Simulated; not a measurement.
### NbH2(331) slab (72 atoms): geometry optimisation

The cell holds 72 atoms: 24 Nb and 48 H. Cell: a = 9.680 Å, b = 7.215 Å, c = 21.851 Å, α = 90.0°, β = 90.0°, γ = 102.9°. It derives from NbH2 (fluorite-type). fluorite-type NbH2 (a = 4.563 A), (331) slab of 8 repeat layers, 3 x 1 surface cells, 14 A of vacuum; atoms within 2.51 A of the bottom held, displaced by a Gaussian of 0.02 A; then relaxed. Vacuum lies along c.

* method: Kohn-Sham DFT, LDA, PAW (set soft_2), plane waves
* program: unnamed code
* settings of one run: cutoff 420 eV, 2×2×1 k-mesh, Gaussian occupations, smearing width 0.025 eV
* cost: 4 runs, 2.6 min in all on 8 threads of Arm Neoverse V2, shared host (the runs of this entry)
* notes: The program’s warnings: xc potential rough in thin density.
* energy change in the relaxation: -31.36 meV/atom
* r.m.s. displacement: 0.149 Å
* largest displacement: 0.467 Å
* free energy per atom: -1491.3653 eV/atom
* r.m.s. force component: 0.3507 eV/Å
* potential in mid-vacuum, over the Fermi level: 4.059 eV
* wall time of the 4 DFT runs: 2.6 min

Relaxation lowers the energy by 31.4 meV/atom and moves atoms by 0.15 Å r.m.s.; the r.m.s. force component goes from 0.57 to 0.35 eV/Å, held atoms included. By the final cutoffs no bond was broken or made. From the first step to the last the energy fell by 2.258 eV, and the largest move was 0.47 Å (Nb70, with 1 other atom within 2 % of it).

[Hosts, paths, dates, database ids (printed as entryN), source tags and the programs' standing remarks are cut or masked in the printed files.]
